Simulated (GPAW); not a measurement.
Two runs on CaMg2Bi2 (P-3m1).

```
Ca Mg Bi
1.0
     4.73000    0.00000    0.00000
    -2.36500    4.09630    0.00000
     0.00000    0.00000    7.68000
Ca Mg Bi
1 2 2
Cartesian
  0.0000 0.0000 0.0000
  0.0000 2.7309 4.8376
  2.3650 1.3654 2.8424
  0.0000 2.7309 1.8601
  2.3650 1.3654 5.8199
```

The cell and positions come from the Crystallography Open Database and are kept as given unless a step says otherwise. Spin-orbit coupling is left out unless a run names it.

The first (GPAW, G0W0 on LDA, PAW, 3×3×2 mesh, 112 bands, screening to 48 eV, Godby-Needs plasmon pole) moved the gap on the mesh from 0.53 eV to 1.11 eV.

Q: What gap does the second give (GPAW, G0W0 on LDA, PAW, 3×3×2 mesh, 112 bands, screening to 48 eV, full frequency, Hilbert transform)?

1.11 eV, that is +0.002 eV from the first. These two treatments agree here; that need not hold for other pole counts or grids.

These stock PAW sets were not made for GW.

In the G0W0 run levels were corrected at 1 k point alone, so a gap called «on the mesh» is the least over those, and an edge elsewhere would be missed.

Measured cost of this study's runs, whether or not they are used above (GPAW, LDA, CaMg2Bi2, 5 atoms, cutoff 450 eV), all on 4 MPI ranks of AMD EPYC 9R14 (Zen 4), shared host:

| run | k-mesh | bands | screening cutoff | frequencies | wall time |
| --- | --- | --- | --- | --- | --- |
| SCF | 6×6×4 | – | – | – | 31 s |
| states at fixed density | 3×3×2 | 251 | – | – | 41 s |
| G0W0 | 3×3×2 | 112 | 48 eV | plasmon pole | 16 s |
| G0W0 | 3×3×2 | 112 | 48 eV | full frequency | 24 s |

Each time is that of one step. Some steps read the files of earlier runs, which need not all be listed here.

[Paths, hosts, dates, memory and timing lines, banners, echoed tables and standing remarks are left out of the program output.]

[Logs are printed without paths, hosts, clocks, repeated set-up lines and the standing remarks that a program may print on its own settings, such as how far it seeks lower states.]

[Runs of the session that timed out or met a known fault of the program may be left out.]

[Hosts, paths, dates, database ids (printed as entryN), source tags and the programs' standing remarks are cut or masked in the printed files.]
